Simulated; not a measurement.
# Do the potentials matter for GW? Si3N4 (P6_3/m) at Γ

Wanted: the error that frozen cores and pseudisation leave in GW for Si3N4 (P6_3/m).

Calculated with an electronic-structure code; G0W0 on PBE, plane waves, several kinds of atomic data.

**1. The starting structure**

Symmetry: P6_3/m, No. 176, hexagonal system. Conventional cell: a = 7.604 Å, b = 7.604 Å, c = 2.906 Å, α = 90.00°, β = 90.00°, γ = 120.00°. Si has 4 N at 1.73 to 1.74 Å nearest. N has 3 Si at 1.74 Å nearest. N has 3 Si at 1.73 Å nearest. Farther neighbours and most contacts between anions are not listed.

As a file:

```
Si N
1.0
     7.60440    0.00000    0.00000
    -3.80220    6.58560    0.00000
     0.00000    0.00000    2.90630
Si N
6 8
Direct
  0.76848 0.17456 0.25000
  0.59392 0.76848 0.75000
  0.82544 0.59392 0.25000
  0.23152 0.82544 0.75000
  0.40608 0.23152 0.25000
  0.17456 0.40608 0.75000
  0.03050 0.33024 0.25000
  0.70026 0.03050 0.75000
  0.66976 0.70026 0.25000
  0.96950 0.66976 0.75000
  0.29974 0.96950 0.25000
  0.33024 0.29974 0.75000
  0.66667 0.33333 0.25000
  0.33333 0.66667 0.75000
```

The cell and positions come from the Crystallography Open Database and are kept as given unless a step says otherwise.

**2. PAW set soft_1 data**

G0W0 replaces the xc potential by the self-energy, built once from these orbitals. Only a window of levels is corrected, while the sums run over the empty bands that the input names. This step takes PAW set soft_1 files.

This step: G0W0 on PBE, plane waves, PAW; PAW set soft_1.

input.yaml reads:

```yaml
crystal:
  lattice:
    - [7.6044, 0.0, 0.0]
    - [-3.8022, 6.5856035805, 0.0]
    - [0.0, 0.0, 2.9063]
  atoms:
    - { symbol: Si, position: [0.768477, 0.174557, 0.25] }
    - { symbol: Si, position: [0.59392, 0.768477, 0.75] }
    - { symbol: Si, position: [0.825443, 0.59392, 0.25] }
    - { symbol: Si, position: [0.231523, 0.825443, 0.75] }
    - { symbol: Si, position: [0.40608, 0.231523, 0.25] }
    - { symbol: Si, position: [0.174557, 0.40608, 0.75] }
    - { symbol: "N", position: [0.0305, 0.33024, 0.25] }
    - { symbol: "N", position: [0.70026, 0.0305, 0.75] }
    - { symbol: "N", position: [0.66976, 0.70026, 0.25] }
    - { symbol: "N", position: [0.9695, 0.66976, 0.75] }
    - { symbol: "N", position: [0.29974, 0.9695, 0.25] }
    - { symbol: "N", position: [0.33024, 0.29974, 0.75] }
    - { symbol: "N", position: [0.6666666667, 0.3333333333, 0.25] }
    - { symbol: "N", position: [0.3333333333, 0.6666666667, 0.75] }
kpoints:
  mp_grid: { grid: [3, 3, 4] }
hamiltonian:
  xc: pbe
  pseudopotentials: { kind: paw, paw: { folder: soft_1 } }
scf:
  occupations: { method: fixed }
gw:
  n_empty_bands: 607
  ecut_chi: 150.0
  qp_bands: [v6, c3]
  qp_kpoints: [[0, 0, 0]]
  screening: { model: contour_deformation }
```

Run with:

```sh
> dft run input.yaml --threads 2 --pin off --max-ram 92160MiB --backend cuda --events-out ev --progress --plain --runs-dir out --devices 1 --max-vram 13GiB
```

Numbers of over 12 decimals in the logs are rounded to 6 here.

What it wrote:

```text
GPUs: using 1 of 1 available (devices: 1).
Engine: dft, x86_64-unknown-linux-gnu
Pseudopotentials: kind: paw
Pseudopotential: Si, paw, valence charge 4, recommended cutoff 420 eV (normal), soft_1/Si.paw
Pseudopotential: N, paw, valence charge 5, recommended cutoff 420 eV (normal), soft_1/N.paw
Functional definition: PBE
  parameter kappa = 0.804
  parameter beta = 0.066725
  exchange = pbe_x(kappa = kappa, mu = beta*pi^2/3)
  correlation = pbe_c(beta = beta)
device memory: the entry about to start is reckoned to put 1.7 GiB on a device that reports 52.8 GiB free (of which the cap on the GPU budget leaves the run 13.0 GiB)
GPU FFT provider: cuFFT
GPU libraries: cuBLAS 13.8.2, cuFFT 12.4.0, cuSOLVER 12.3.4
Crystal: 14 atoms, lattice volume = 145.546 Å³
Basis set: ecut = 420 eV, 2823 PW (Γ)
Bands: 46, of which v1, the nominal top of the filled ones, is band 32 counted from 1 (31 counted from 0)
Symmetry: 12 space group operations
Space group: P63/m (ITA 176), of the structure as read, at distance tolerance 5.3e-5 Å
k-points: 9 of 36
Non-local potential: Si, projectors of the file, l = 0: 2, l = 1: 2, l = 2: 1
Non-local potential: N, projectors of the file, l = 0: 2, l = 1: 2, l = 2: 1
PAW form: soft (Blöchl's): semilocal exchange-correlation on the pseudo side does not see the compensation charge
PAW one-centre angular grid: Si, 110 points (default); XC on 64 Gauss nodes
PAW one-centre angular grid: N, 110 points (default); XC on 64 Gauss nodes
Initial density: superposition of atomic densities (chi_scale 0.1, normalization cell, long waves kept (reshape's long-wave potential 0.02 eV rms))
Initial wavefunctions: pseudopotential atomic-orbital guess
GPU buffer pool allocated for 58320 grid points (all kernels)
GPU transforms: local potential and band sums: pruned to the plane-wave sphere, on 54×54×20
Functional: x = pbe(κ = 0.804, μ = 0.219515), c = pbe(β = 0.066725)
SCF iter   1: F=—  HF=-6913.295268 eV  |F-HF|=—  |Δ(HF+E_count)|=         —  Δρ=1.57e-1  dr2=3.74e1  ethr=3.10e-3  ⟨swp⟩=5.0  Hψ=1621  notcnv=0  defer=98
preconditioner: auto → Resta (q_TF=auto, 2.379 Å⁻¹)  ε∞=3.5  [insulator: Δε(μ)=6.053 eV  Ē_g=15.568 eV  n_scr=32 (ndim 8)  ℏωp=24.6 eV  f_vac=0.009  ε∞_Penn≈3.5]
SCF iter   2: F=—  HF=-6901.987923 eV  |F-HF|=—  |Δ(HF+E_count)|=    1.13e1  Δρ=4.97e-2  dr2=2.09e0  ethr=3.10e-3  ⟨swp⟩=3.6  Hψ=1110  notcnv=0  defer=94
SCF iter   3: F=—  HF=-6901.729278 eV  |F-HF|=—  |Δ(HF+E_count)|=   2.59e-1  Δρ=2.50e-2  dr2=5.07e-1  ethr=3.10e-3  ⟨swp⟩=1.0  Hψ=457  notcnv=0  defer=84
SCF iter   4: F=—  HF=-6901.713723 eV  |F-HF|=—  |Δ(HF+E_count)|=   1.56e-2  Δρ=2.19e-3  dr2=8.48e-3  ethr=7.92e-4  ⟨swp⟩=2.1  Hψ=396  notcnv=0  defer=104
SCF iter   5: F=—  HF=-6901.720958 eV  |F-HF|=—  |Δ(HF+E_count)|=   7.23e-3  Δρ=1.55e-3  dr2=3.52e-3  ethr=1.33e-5  ⟨swp⟩=2.9  Hψ=673  notcnv=0  defer=104
SCF iter   6: F=—  HF=-6901.720903 eV  |F-HF|=—  |Δ(HF+E_count)|=   5.45e-5  Δρ=3.91e-4  dr2=2.58e-4  ethr=5.50e-6  ⟨swp⟩=2.1  Hψ=625  notcnv=0  defer=104
SCF iter   7: F=—  HF=-6901.721065 eV  |F-HF|=—  |Δ(HF+E_count)|=   1.61e-4  Δρ=8.09e-5  dr2=1.59e-5  ethr=4.02e-7  ⟨swp⟩=2.0  Hψ=603  notcnv=0  defer=100
SCF iter   8: F=—  HF=-6901.721099 eV  |F-HF|=—  |Δ(HF+E_count)|=   3.46e-5  Δρ=2.05e-5  dr2=7.01e-7  ethr=2.48e-8  ⟨swp⟩=2.0  Hψ=669  notcnv=0  defer=90
SCF iter   9: F=-6901.721101 eV  HF=-6901.721101 eV  |F-HF|=2.17e-8  |Δ(HF+E_count)|=   1.59e-6  Δρ=2.76e-6  dr2=1.00e-8  ethr=1.56e-10  ⟨swp⟩=15.8  Hψ=2430  notcnv=0
SCF 1 converged in 9 iterations: F = -6901.721101 eV  dr2 = 1.00e-8
[...]
device memory: the entry about to start is reckoned to put 2.1 GiB on a device that reports 52.8 GiB free (of which the cap on the GPU budget leaves the run 13.0 GiB)
NSCF: frozen V_eff on 9 k-points
[...]
device memory: the entry about to start is reckoned to put 3.9 GiB on a device that reports 52.8 GiB free (of which the cap on the GPU budget leaves the run 13.0 GiB)
NSCF: frozen V_eff on 9 k-points
G₀W₀ screening: q 1/9
[... further progress lines ...]
device memory: the entry about to start is reckoned to put 0.6 GiB on a device that reports 57.9 GiB free (of which the cap on the GPU budget leaves the run 13.0 GiB)
NSCF: frozen V_eff on 1 k-points
device memory: the entry about to start is reckoned to put 0.6 GiB on a device that reports 57.8 GiB free (of which the cap on the GPU budget leaves the run 13.0 GiB)
NSCF: frozen V_eff on 1 k-points
SCF converged after 9 iterations
Free energy (F): -6901.721101 eV
Harris-Foulkes:  -6901.721101 eV  (|F-HF|=2.17e-8)
Internal energy: -6901.721101 eV  (E = F + TS)
E sigma→0 (E₀):  -6901.721101 eV
Fermi energy:    8.226900 eV
--- Per-component energies (eV) ---
  E_band       = 63.946927
  E_kinetic    = 1336.355470
  E_local      = -2030.166333  (includes V_loc(G=0)·N_el)
  E_nonlocal   = 405.664415
  E_hartree    = 719.157523
  E_xc         = -828.776731
  E_vxc        = -908.733567  (∫ρ·V_xc dr)
  E_paw        = -4099.010523  (= ΣΔE_a)
  E_vpaw       = -177.496320  (= ΣTr[D̂ρ^β])
  E_aug_tail   = 0.007446  (compensation charges beyond the density's cutoff)
  E_ewald      = -2404.952369
  E_smearing   = -0.000000  (= −TS)
  E_closure    = 0.000000  (closes the sum)
  Σ components = -6901.721101   (vs F -6901.721101, Δ=0.00e0)
--- Band table (eV; the first three rows and the last of 9) ---
  k-point 0: bands = [... 28 lower, 7.0100, 7.8383, 7.8965, 8.1033, 12.6213, 13.0378, 13.1921, 13.1921, ... 10 higher]
  k-point 1: bands = [... 28 lower, 6.7188, 6.9718, 6.9718, 8.2269, 13.9994, 13.9994, 14.8659, 15.0404, ... 10 higher]
  k-point 2: bands = [... 28 lower, 6.6665, 6.6665, 6.9516, 6.9516, 13.0170, 13.0170, 13.0170, 13.0170, ... 10 higher]
  k-point 8: bands = [... 28 lower, 6.8897, 6.8897, 7.1799, 7.1799, 13.3302, 13.3302, 14.1461, 14.1461, ... 10 higher]
--- G₀W₀: contour deformation, 6 samples at zero and on the imaginary axis and 1 off it, 36 q-points, 607 empty bands' worth ---
  eigenvalues of the whole cell's RPA ε∞ on this k-mesh (on a slab, of 1 + 4πα/V) = 3.9935, 3.9935, 4.2620; static W/v taken at q = 0 is 0.240650
  bands read: the sum over 639 bands ends inside a degenerate multiplet in 3 slots, whose members it reads at an even weight; the widest, k=2: bands 639 to 642 (counted from 1) at 1/4 each
    ik  band        ε_KS         Σx   Σc(E_QP)       V_xc       Z   E_QP_lin       E_QP  E_QP is
     0    27      6.7533   -21.5930     3.1664   -17.3859  0.7920     5.7034     5.7126  root
     0    28      7.0100   -21.5623     3.1252   -17.4010  0.7928     5.9649     5.9739  root
     0    29      7.0100   -21.5623     3.1252   -17.4010  0.7928     5.9649     5.9739  root
     0    30      7.8383   -21.6516     3.2524   -17.4036  0.7885     6.8341     6.8427  root
     0    31      7.8965   -21.7688     3.1138   -17.6903  0.7896     6.9242     6.9318  root
     0    32      8.1033   -21.8963     3.2416   -17.6882  0.7890     7.1290     7.1368  root
     0    33     12.6213    -7.1588    -4.5244   -12.4840  0.8334    13.4263    13.4221  root
     0    34     13.0378    -8.5278    -4.2215   -13.4080  0.8287    13.6993    13.6965  root
     0    35     13.1921    -8.1400    -4.5619   -13.5837  0.8261    14.0793    14.0739  root
```

Elapsed: 16 s, on 1 × NVIDIA H100 80GB HBM3 (shared by 6 runs) with 2 threads of AMD EPYC 7R13 (Zen 3), shared host; peak memory 1.5 GiB; 22 s of CPU time.

The column dr2 measures how far the density is from self-consistency, as an energy; F and HF (Harris–Foulkes) agree once it is small.

This step gave:

```yaml
bands_summed: 639
rpa_eps_infinity_on_this_mesh_eigenvalues: 3.994, 3.994, 4.262
plane_waves_in_the_screening_matrix: 611
q_points_in_the_mesh: 36
least_direct_g0w0_gap_on_the_computed_points: 6.285 eV
```

**3. Hard PAW data**

This step: G0W0 on PBE, plane waves, PAW.

Changes to input.yaml since step 2:

```diff
@@ -24,3 +24,3 @@
   xc: pbe
-  pseudopotentials: { kind: paw, paw: { folder: soft_1 } }
+  pseudopotentials: { kind: paw, source: dft }
 scf:
```

What it wrote:

```text
GPUs: using 1 of 1 available (devices: 1).
[...]
GPU FFT provider: cuFFT
GPU libraries: cuBLAS 13.8.2, cuFFT 12.4.0, cuSOLVER 12.3.4
Crystal: 14 atoms, lattice volume = 145.546 Å³
Basis set: ecut = 870 eV, 8425 PW (Γ)
Bands: 46, of which v1, the nominal top of the filled ones, is band 32 counted from 1 (31 counted from 0)
[... 1 set-up line left out ...]
[...]
k-points: 9 of 36
[...]
GPU buffer pool allocated for 168750 grid points (all kernels)
[...]
SCF iter   1: F=—  HF=-6912.448712 eV  |F-HF|=—  |Δ(HF+E_count)|=         —  Δρ=1.65e-1  dr2=3.93e1  ethr=3.10e-3  ⟨swp⟩=6.1  Hψ=1906  notcnv=0  defer=96
[...]
SCF iter   9: F=-6901.190708 eV  HF=-6901.190708 eV  |F-HF|=1.60e-8  |Δ(HF+E_count)|=   1.78e-6  Δρ=3.40e-6  dr2=1.59e-8  ethr=1.56e-10  ⟨swp⟩=16.8  Hψ=2780  notcnv=0
SCF 1 converged in 9 iterations: F = -6901.190708 eV  dr2 = 1.59e-8
[...]
NSCF: frozen V_eff on 9 k-points
[...]
G₀W₀ screening: q 1/9
[... further progress lines ...]
[...]
SCF converged after 9 iterations
Free energy (F): -6901.190708 eV
[...]
Internal energy: -6901.190708 eV  (E = F + TS)
E sigma→0 (E₀):  -6901.190708 eV
Fermi energy:    8.235378 eV
[...]
--- Band table (eV; the first three rows and the last of 9) ---
  k-point 0: bands = [... 28 lower, 7.0159, 7.8470, 7.9050, 8.1119, 12.6232, 13.0547, 13.1968, 13.1968, ... 10 higher]
  k-point 1: bands = [... 28 lower, 6.7260, 6.9779, 6.9779, 8.2354, 14.0060, 14.0060, 14.8792, 15.0455, ... 10 higher]
  k-point 2: bands = [... 28 lower, 6.6731, 6.6731, 6.9591, 6.9591, 13.0229, 13.0229, 13.0229, 13.0229, ... 10 higher]
  k-point 8: bands = [... 28 lower, 6.8962, 6.8962, 7.1873, 7.1873, 13.3364, 13.3364, 14.1531, 14.1531, ... 10 higher]
[...]
0    27      6.7591   -21.5232     3.1495   -17.3510  0.7918     5.7275     5.7364  root
     0    28      7.0159   -21.5135     3.1101   -17.3753  0.7927     5.9790     5.9879  root
     0    29      7.0159   -21.5135     3.1101   -17.3753  0.7927     5.9790     5.9879  root
     0    30      7.8470   -21.6136     3.2376   -17.3818  0.7884     6.8443     6.8528  root
     0    31      7.9050   -21.7524     3.1021   -17.6769  0.7895     6.9238     6.9315  root
     0    32      8.1119   -21.8529     3.2264   -17.6639  0.7889     7.1417     7.1494  root
     0    33     12.6232    -7.0486    -4.5461   -12.4276  0.8331    13.4608    13.4562  root
     0    34     13.0547    -8.4764    -4.2215   -13.3600  0.8287    13.7196    13.7168  root
     0    35     13.1968    -8.0408    -4.5835   -13.5284  0.8258    14.1065    14.1008  root
```

Run time: 20 s. Hardware: 1 × NVIDIA H100 80GB HBM3 (shared by 6 runs) with 2 threads; peak memory 2.2 GiB; 29 s of CPU time.

This step gave:

- bands summed: 639
- RPA ε∞ on this mesh (eigenvalues): 3.990, 3.990, 4.259
- plane waves in the screening matrix: 611
- q-points in the mesh: 36
- least direct G0W0 gap on the computed points: 6.307 eV

**4. Norm-conserving data**

This step: G0W0 on PBE, plane waves, norm-conserving pseudopotentials.

Changes to input.yaml since step 3:

```diff
@@ -24,3 +24,3 @@
   xc: pbe
-  pseudopotentials: { kind: paw, source: dft }
+  pseudopotentials: { kind: nc }
 scf:
```

What it wrote:

```text
GPUs: using 1 of 1 available (devices: 1).
[...]
GPU FFT provider: cuFFT
GPU libraries: cuBLAS 13.8.2, cuFFT 12.4.0, cuSOLVER 12.3.4
Crystal: 14 atoms, lattice volume = 145.546 Å³
Basis set: ecut = 1240 eV, 14549 PW (Γ)
Bands: 46, of which v1, the nominal top of the filled ones, is band 32 counted from 1 (31 counted from 0)
[... 1 set-up line left out ...]
[...]
k-points: 9 of 36
[...]
0    30      7.8508   -21.6430     3.2461   -17.3910  0.7884     6.8363     6.8450  root
     0    31      7.9087   -21.7629     3.1080   -17.6795  0.7895     6.9255     6.9333  root
     0    32      8.1165   -21.8884     3.2348   -17.6756  0.7889     7.1306     7.1386  root
     0    33     12.6152    -7.1546    -4.5275   -12.4898  0.8333    13.4271    13.4228  root
     0    34     13.0533    -8.4969    -4.2170   -13.3798  0.8287    13.7221    13.7193  root
     0    35     13.1898    -8.1359    -4.5644   -13.5872  0.8260    14.0820    14.0766  root
[key lines of the parts left out:]
SCF converged after 9 iterations
Free energy (F): -3061.707941 eV
Fermi energy:    8.240491 eV
```

The job ended after 28 s (1 × NVIDIA H100 80GB HBM3 (shared by 6 runs) with 2 threads; peak memory 3 GiB; 40 s of CPU time).

This step gave:

| Property | Result |
| --- | --- |
| bands summed | 639 |
| RPA ε∞ on this mesh (eigenvalues) | 4.000, 4.000, 4.271 |
| plane waves in the screening matrix | 611 |
| least direct G0W0 gap on the computed points | 6.284 eV |

**5. All-electron data**

This step: G0W0 on PBE, plane waves, all-electron datasets made for the crystal.

Changes to input.yaml since step 4:

```diff
@@ -24,3 +24,3 @@
   xc: pbe
-  pseudopotentials: { kind: nc }
+  pseudopotentials: { kind: all_electron }
 scf:
```

What it wrote:

```text
GPUs: using 1 of 1 available (devices: 1).
[...]
GPU FFT provider: cuFFT
GPU libraries: cuBLAS 13.8.2, cuFFT 12.4.0, cuSOLVER 12.3.4
Crystal: 14 atoms, lattice volume = 145.546 Å³
Basis set: ecut = 2640 eV, 44821 PW (Γ), exchange–correlation on 256×256×100 points (8 copies of the dense FFT grid, shifted against one another)
Bands: 84, of which v1, the nominal top of the filled ones, is band 70 counted from 1 (69 counted from 0)
[...]
0    68      9.1917   -21.6510     3.2353   -17.3971  0.7897     8.1642     8.1731  root
     0    69      9.2542   -21.7684     3.0982   -17.6840  0.7908     8.2601     8.2680  root
     0    70      9.4568   -21.8944     3.2252   -17.6798  0.7902     8.4593     8.4674  root
     0    71     13.9731    -7.1301    -4.6026   -12.4605  0.8347    14.7043    14.7008  root
     0    72     14.4071    -8.4735    -4.2539   -13.3499  0.8301    15.0321    15.0296  root
     0    73     14.5465    -8.1097    -4.6340   -13.5580  0.8274    15.3653    15.3608  root
[key lines of the parts left out:]
SCF converged after 9 iterations
Free energy (F): -59289.464685 eV
Fermi energy:    9.583930 eV
```

Run time: 2 min. Hardware: 1 × NVIDIA H100 80GB HBM3 (shared by 6 runs) with 2 threads; peak memory 8.1 GiB.

This step gave:

```
bands summed                                 : 677
RPA ε∞ on this mesh (eigenvalues)            : 4.015, 4.015, 4.285
plane waves in the screening matrix          : 611
least direct G0W0 gap on the computed points : 6.233 eV
```

**6. The levels at Γ**

PBE levels at Γ, in eV from the top filled level at Γ, which need not be the valence top:

```csv
band,PAW set soft_1,hard PAW,norm-conserving,all-electron
v6,-1.350,-1.353,-1.354,-1.351
v5,-1.093,-1.096,-1.095,-1.093
v4,-1.093,-1.096,-1.095,-1.093
v3,-0.265,-0.265,-0.266,-0.265
v2,-0.207,-0.207,-0.208,-0.203
v1,0.000,0.000,0.000,0.000
c1,4.518,4.511,4.499,4.516
c2,4.934,4.943,4.937,4.950
c3,5.089,5.085,5.073,5.090
```

G0W0 levels at Γ, in eV from the top filled level at Γ, which need not be the valence top:

| band | PAW set soft_1 | hard PAW | norm-conserving | all-electron |
| --- | --- | --- | --- | --- |
| v6 | -1.424 | -1.413 | -1.427 | -1.427 |
| v5 | -1.163 | -1.162 | -1.163 | -1.163 |
| v4 | -1.163 | -1.162 | -1.163 | -1.163 |
| v3 | -0.294 | -0.297 | -0.294 | -0.294 |
| v2 | -0.205 | -0.218 | -0.205 | -0.199 |
| v1 | 0.000 | 0.000 | 0.000 | 0.000 |
| c1 | 6.285 | 6.307 | 6.284 | 6.233 |
| c2 | 6.560 | 6.567 | 6.581 | 6.562 |
| c3 | 6.937 | 6.951 | 6.938 | 6.893 |

Times are wall times on 1 × NVIDIA H100 80GB HBM3 (shared by 6 runs) with 2 threads of AMD EPYC 7R13 (Zen 3), shared host, good to a factor of about two.

```csv
data,cutoff (eV),plane waves,electrons,time,host memory (GiB)
PAW set soft_1,420,2823,64.0,16 s,1.5
hard PAW,870,8425,64.0,20 s,2.2
norm-conserving,1240,14549,64.0,28 s,3.0
all-electron,2640,44821,140.0,2 min,8.1
```

**7. What came out**

* PAW set soft_1: direct gap at Γ 6.29 eV (start 4.52 eV)
* hard PAW: direct gap at Γ 6.31 eV (start 4.51 eV)
* norm-conserving: direct gap at Γ 6.28 eV (start 4.50 eV)
* all-electron: direct gap at Γ 6.23 eV (start 4.52 eV)
* settings: 3×3×4 mesh, 607 empty bands, screening to 150 eV

What this shows: Against the all-electron run, the direct G0W0 gap at Γ differs by +0.05 eV (PAW set soft_1), +0.07 eV (hard PAW) and +0.05 eV (norm-conserving), and the starting gap by +0.002, −0.01 and −0.02 eV. The largest difference in any level is +0.07 eV, for c1 on hard PAW data. All runs share mesh, empty bands and screening cutoff, which are modest; harder data converge more slowly in bands, so part of the differences is basis error.

[Paths, hosts, dates, memory and timing lines, banners, echoed tables and standing remarks are left out of the program output.]

[Logs are printed without paths, hosts, clocks, repeated set-up lines and the standing remarks that a program may print on its own settings, such as how far it seeks lower states.]

[Runs of the session that timed out or met a known fault of the program may be left out.]

[Cells called generated may have been cut or substituted from an entry of the Crystallography Open Database or the Materials Project.]

[Hosts, paths, dates, database ids (printed as entryN), source tags and the programs' standing remarks are cut or masked in the printed files.]
